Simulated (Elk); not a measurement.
## EuCo2Pb2: parallel, opposed and spinless runs

Does EuCo2Pb2 prefer parallel or opposed moments, or none?

Main program and level: Elk 11.2.3 (patched build); LDA (Perdew-Wang); all-electron APW+lo, Dirac cores, scalar-relativistic bands.

Report form: the programs' logs are mostly left out.

## (1) Set-up

Symmetry: I4/mmm, No. 139, tetragonal system. The conventional cell has a = 4.249 Å, b = 4.249 Å, c = 10.709 Å, α = 90.00°, β = 90.00°, γ = 90.00°. Nearest to Eu lie 8 Pb at 3.30 Å and 8 Co at 3.42 Å. Pb has 4 Co at 2.50 Å and 1 Pb at 2.72 Å and 4 Eu at 3.30 Å nearest. Nearest to Co lie 4 Pb at 2.50 Å and 4 Co at 3.00 Å and 4 Eu at 3.42 Å. invented: EuGe2Ir2 (I4/mmm) with Co for Ir, Pb for Ge. Farther neighbours are not listed.

As a file:

```cif
data_structure
_symmetry_space_group_name_H-M 'I4/mmm'
_symmetry_Int_Tables_number 139
_cell_length_a 4.2491
_cell_length_b 4.2491
_cell_length_c 10.7088
_cell_angle_alpha 90.000
_cell_angle_beta 90.000
_cell_angle_gamma 90.000
_cell_volume 193.35
loop_
_atom_site_label
_atom_site_type_symbol
_atom_site_symmetry_multiplicity
_atom_site_Wyckoff_symbol
_atom_site_fract_x
_atom_site_fract_y
_atom_site_fract_z
_atom_site_occupancy
Eu1 Eu 2 a 0.00000 0.00000 0.00000 1
Pb1 Pb 4 e 0.00000 0.00000 0.37319 1
Co1 Co 4 d 0.00000 0.50000 0.25000 1
```

The cell is a made-up one and need not be a known phase.

The settings of this session are not all sound (see the inputs), so it shows what such settings give, not the properties of the crystal.

## (2) Start 1: ferro +++

Parallel moments need no larger cell; this start tests for a ferromagnetic state only.

The last three numbers of an atom's line are a seed field in its sphere. It points against the wanted moment and shrinks by the factor reducebf each loop.

Contents of elk.in:

```
tasks
  0
  33
  73

xctype
  3

rgkmax
  7.0

nempty
  3

swidth
  0.005

reducebf
  0.6

epsengy
  1e-05

maxscl
  100

lmaxi
  2

lmaxapw
  6

lmaxo
  4

spinpol
  .true.

sppath
  './'

avec
  -4.01480252026 4.01480252026 10.11838546649
  4.01480252026 -4.01480252026 10.11838546649
  4.01480252026 4.01480252026 -10.11838546649

atoms
  3
  'Eu.in'
  1
  0.0000000000 0.0000000000 0.0000000000   0.000000 0.000000 -0.500000
  'Pb.in'
  2
  0.3731859200 0.3731859200 0.0000000000   0.000000 0.000000 0.000000
  0.6268140800 0.6268140800 0.0000000000   0.000000 0.000000 0.000000
  'Co.in'
  2
  0.7500000000 0.2500000000 0.5000000000   0.000000 0.000000 -0.200000
  0.2500000000 0.7500000000 0.5000000000   0.000000 0.000000 -0.200000

ngridk
  6 6 6

plot3d
  0 0 0
  1 0 0
  0 1 0
  0 0 1
  31 31 31
```

Launch:

```
$ OMP_NUM_THREADS=4 elk
```

Elapsed: 2.9 min, on 4 threads of Intel Xeon Platinum 8175M at 2.50GHz (Skylake/Cascade Lake), shared host; peak memory 0.29 GiB; 10 min of CPU time.

Spin moment in the muffin-tin sphere by atom:

| atom | spin moment in the muffin-tin sphere (μB) |
| --- | --- |
| Eu1 | 6.71 |
| Pb2 | 0.00 |
| Pb3 | 0.00 |
| Co4 | -0.02 |
| Co5 | -0.02 |

This step gave:

```
density of states at the Fermi level : 5.091 states/eV/cell
moment between the spheres           : 0.2484 μB
magnetization                        : 6.928 μB
final state                          : ferromagnetic
```

The moments seeded on 2 Co atoms fell under 0.15 μB.

After 30 cycles the largest moment stands at 6.71 μB.

## (3) Start 2: ferri +--

Another pattern of signs weighs the neighbour shells otherwise.

Edit elk.in of step 2 so:

```diff
@@ -2,4 +2,2 @@
   0
-  33
-  73
 
@@ -57,4 +55,4 @@
   2
-  0.7500000000 0.2500000000 0.5000000000   0.000000 0.000000 -0.200000
-  0.2500000000 0.7500000000 0.5000000000   0.000000 0.000000 -0.200000
+  0.7500000000 0.2500000000 0.5000000000   0.000000 0.000000 0.200000
+  0.2500000000 0.7500000000 0.5000000000   0.000000 0.000000 0.200000
 
@@ -62,8 +60 @@
   6 6 6
-
-plot3d
-  0 0 0
-  1 0 0
-  0 1 0
-  0 0 1
-  31 31 31
```

Launch:

```
$ OMP_NUM_THREADS=4 elk
```

The job ended after 3.1 min (4 threads; peak memory 0.25 GiB; 10 min of CPU time).

Spin moment in the muffin-tin sphere by atom:

| atom | spin moment in the muffin-tin sphere (μB) |
| --- | --- |
| Eu1 | 6.71 |
| Pb2 | 0.00 |
| Pb3 | 0.00 |
| Co4 | -0.02 |
| Co5 | -0.02 |

This step gave:

| Quantity | Value |
| --- | --- |
| density of states at the Fermi level | 5.091 states/eV/cell |
| moment between the spheres | 0.2484 μB |
| magnetization | 6.929 μB |
| final state | ferromagnetic |

The moments seeded on 2 Co atoms fell under 0.15 μB.

It lies level with the first start, and its largest moment is 6.71 μB against 6.71 μB.

## (4) Start 3: ferri ++-

Reversing part of the moments tests the sign of the couplings between them.

Edit elk.in of step 3 so:

```diff
@@ -55,3 +55,3 @@
   2
-  0.7500000000 0.2500000000 0.5000000000   0.000000 0.000000 0.200000
+  0.7500000000 0.2500000000 0.5000000000   0.000000 0.000000 -0.200000
   0.2500000000 0.7500000000 0.5000000000   0.000000 0.000000 0.200000
```

Launch:

```
$ OMP_NUM_THREADS=4 elk
```

Elapsed: 4 min, on 4 threads; peak memory 0.3 GiB.

Spin moment in the muffin-tin sphere by atom:

| atom | spin moment in the muffin-tin sphere (μB) |
| --- | --- |
| Eu1 | 6.71 |
| Pb2 | 0.00 |
| Pb3 | 0.00 |
| Co4 | -0.02 |
| Co5 | -0.02 |

This step gave:

| Property | Result |
| --- | --- |
| density of states at the Fermi level | 5.094 states/eV/cell |
| moment between the spheres | 0.2484 μB |
| magnetization | 6.929 μB |
| final state | ferromagnetic |

The moments seeded on 2 Co atoms fell under 0.15 μB.

It lies level with the first start, and its largest moment is 6.71 μB against 6.71 μB.

## (5) Start 4: no spin polarisation

This run holds no moments, which gives a state to set the others against.

Contents of elk.in:

```
tasks
  0

xctype
  3

rgkmax
  7.0

nempty
  3

swidth
  0.005

epsengy
  1e-05

maxscl
  100

lmaxi
  2

lmaxapw
  6

lmaxo
  4

sppath
  './'

avec
  -4.01480252026 4.01480252026 10.11838546649
  4.01480252026 -4.01480252026 10.11838546649
  4.01480252026 4.01480252026 -10.11838546649

atoms
  3
  'Eu.in'
  1
  0.0000000000 0.0000000000 0.0000000000   0.000000 0.000000 0.000000
  'Pb.in'
  2
  0.3731859200 0.3731859200 0.0000000000   0.000000 0.000000 0.000000
  0.6268140800 0.6268140800 0.0000000000   0.000000 0.000000 0.000000
  'Co.in'
  2
  0.7500000000 0.2500000000 0.5000000000   0.000000 0.000000 0.000000
  0.2500000000 0.7500000000 0.5000000000   0.000000 0.000000 0.000000

ngridk
  6 6 6
```

Launch:

```
$ OMP_NUM_THREADS=4 elk
```

Run time: 50 s. Hardware: 4 threads; peak memory 0.14 GiB.

Numbers from this step:

```yaml
density_of_states_at_the_fermi_level: 27.02 states/eV/cell
final_state: non-magnetic (no spin polarisation)
```

It lies 1908 meV a seeded atom over the first start.

## (6) Another try

A slip in the input shows what the program catches and what it lets pass.

Contents of elk.in:

```
tasks
  0

xctype
  3

rgkmax
  7.0

nempty
  3

swidth
  0.005

reducebf
  0.6

epsengy
  1e-05

maxscl
  60

lmaxi
  2

lmaxapw
  6

lmaxo
  4

spinpol
  .true.

sppath
  './'

avec
  -4.01480252026 4.01480252026 10.11838546649
  4.01480252026 -4.01480252026 10.11838546649
  4.01480252026 4.01480252026 -10.11838546649

atoms
  3
  'Eu.in'
  1
  0.0000000000 0.0000000000 0.0000000000   0.000000 0.000000 0.000000
  'Pb.in'
  2
  0.3731859200 0.3731859200 0.0000000000   0.000000 0.000000 0.000000
  0.6268140800 0.6268140800 0.0000000000   0.000000 0.000000 0.000000
  'Co.in'
  2
  0.7500000000 0.2500000000 0.5000000000   0.000000 0.000000 0.000000
  0.2500000000 0.7500000000 0.5000000000   0.000000 0.000000 0.000000

ngridk
  6 6 6
```

Launch:

```
$ OMP_NUM_THREADS=4 elk
```

Run time: 2.9 min. Hardware: 4 threads; peak memory 0.27 GiB.

The run converged, to whatever state an unseeded start reaches.

The fault in the input: no seed field for a magnet.

The largest moment is 0 μB against 6.71 μB in the first run, and the free energy lies +5.72 eV from it.

Without a seed both spins stay alike by symmetry, so no moment can form.

## (7) Energies of the orders

These are free energies at a smearing of 0.136 eV, so its entropy term is in the differences. They are divided by the number of seeded atoms, so that cells of unlike size compare.

Orders:

| start | final state | typed order kept | energy over the lowest (meV a seeded atom) | largest sphere moment (μB) | net moment (μB a primitive cell) | DOS at the Fermi level (states/eV a primitive cell) | mesh matched | CPU time (s) |
| --- | --- | --- | --- | --- | --- | --- | --- | --- |
| ferro +++ | ferromagnetic | no | 0 | 6.709 | 6.928 | 5.091 | yes | 597.1 |
| ferri +-- | ferromagnetic | no | 0.05131 | 6.709 | 6.928 | 5.091 | yes | 626.1 |
| ferri ++- | ferromagnetic | no | 0.08475 | 6.709 | 6.929 | 5.094 | yes | 852.3 |
| no spin polarisation | non-magnetic | - | 1908 | 0 | 0 | 27.02 | yes | 148.4 |

## (8) The lowest state with spin–orbit coupling

Orbital moments arise only with spin–orbit coupling, and measured moments hold them.

The run goes on from the saved lowest state, with the moments along the z axis of the cell.

Contents of elk.in:

```
tasks
  1
  15

xctype
  3

rgkmax
  7.0

nempty
  3

swidth
  0.005

reducebf
  0.6

epsengy
  1e-05

maxscl
  100

lmaxi
  3

lmaxapw
  6

lmaxo
  4

spinpol
  .true.

spinorb
  .true.

cmagz
  .true.

sppath
  './'

avec
  -4.01480252026 4.01480252026 10.11838546649
  4.01480252026 -4.01480252026 10.11838546649
  4.01480252026 4.01480252026 -10.11838546649

atoms
  3
  'Eu.in'
  1
  0.0000000000 0.0000000000 0.0000000000   0.000000 0.000000 -0.000500
  'Pb.in'
  2
  0.3731859200 0.3731859200 0.0000000000   0.000000 0.000000 0.000000
  0.6268140800 0.6268140800 0.0000000000   0.000000 0.000000 0.000000
  'Co.in'
  2
  0.7500000000 0.2500000000 0.5000000000   0.000000 0.000000 -0.000200
  0.2500000000 0.7500000000 0.5000000000   0.000000 0.000000 -0.000200

ngridk
  6 6 6
```

Launch:

```
$ OMP_NUM_THREADS=4 elk
```

Wall time 4.9 min (4 threads); peak memory 0.38 GiB; 17 min of CPU time.

Spin moment in the muffin-tin sphere by atom:

| atom | spin moment in the muffin-tin sphere (μB) |
| --- | --- |
| Eu1 | 6.66 |
| Pb2 | 0.00 |
| Pb3 | 0.00 |
| Co4 | -0.02 |
| Co5 | -0.02 |

Numbers from this step:

```yaml
density_of_states_at_the_fermi_level: 5.152 states/eV/cell
moment_between_the_spheres: 0.2461 μB
magnetization: 6.880 μB
final_state: ferromagnetic
```

The moments seeded on 2 Co atoms fell under 0.15 μB.

Orbital moment <L> in the sphere by atom:

| atom | x (μB) | y (μB) | z (μB) | size |
| --- | --- | --- | --- | --- |
| Eu1 | 0.000 | 0.000 | -0.242 | 0.242 |
| Pb2 | 0.000 | 0.000 | 0.001 | 0.001 |
| Pb3 | 0.000 | 0.000 | 0.001 | 0.001 |
| Co4 | 0.000 | 0.000 | 0.008 | 0.008 |
| Co5 | 0.000 | 0.000 | 0.008 | 0.008 |

## (9) Summary of results

* lowest state found: ferromagnetic (typed ferro +++)
* largest site moment: 6.71 μB
* next state: non-magnetic, 1908 meV a seeded atom higher
* energy gained by spin polarisation: 1908 meV a seeded atom
* with spin–orbit coupling: largest spin moment and its orbital moment: 6.66 and -0.242 μB

In words: The lowest state found is ferromagnetic, reached from the start ferro +++, with moments up to 6.71 μB. All starts that keep moments end in one and the same state, so no two orders were compared. The divisor counts seeded atoms that end without a moment (2 of 3 in the lowest run); counted by the atoms that keep one, the energies are 3 times larger. The shell is near half filling, so the orbital moment is small beside the spin. A half-filled f shell should have none: without a U, f states near the Fermi level give this artefact. This is the lowest of 4 finished starts, no proof of the ground state. The f shell is half filled, so the spin-only picture is fair. Without a U the functional spreads the 4f electrons too much, so the state and its energies are unreliable.

[Logs and program files are shortened in this print: banners, set-up blocks, solver, clock and traceback lines can be left out without a mark of their own.]

[Logs are printed without paths, hosts, clocks, repeated set-up lines and the standing remarks that a program may print on its own settings, such as how far it seeks lower states.]

[Hosts, paths, dates, database ids (printed as entryN), source tags and the programs' standing remarks are cut or masked in the printed files.]

[Where a cell is said to come from a database of computed structures, the database is the Materials Project.]
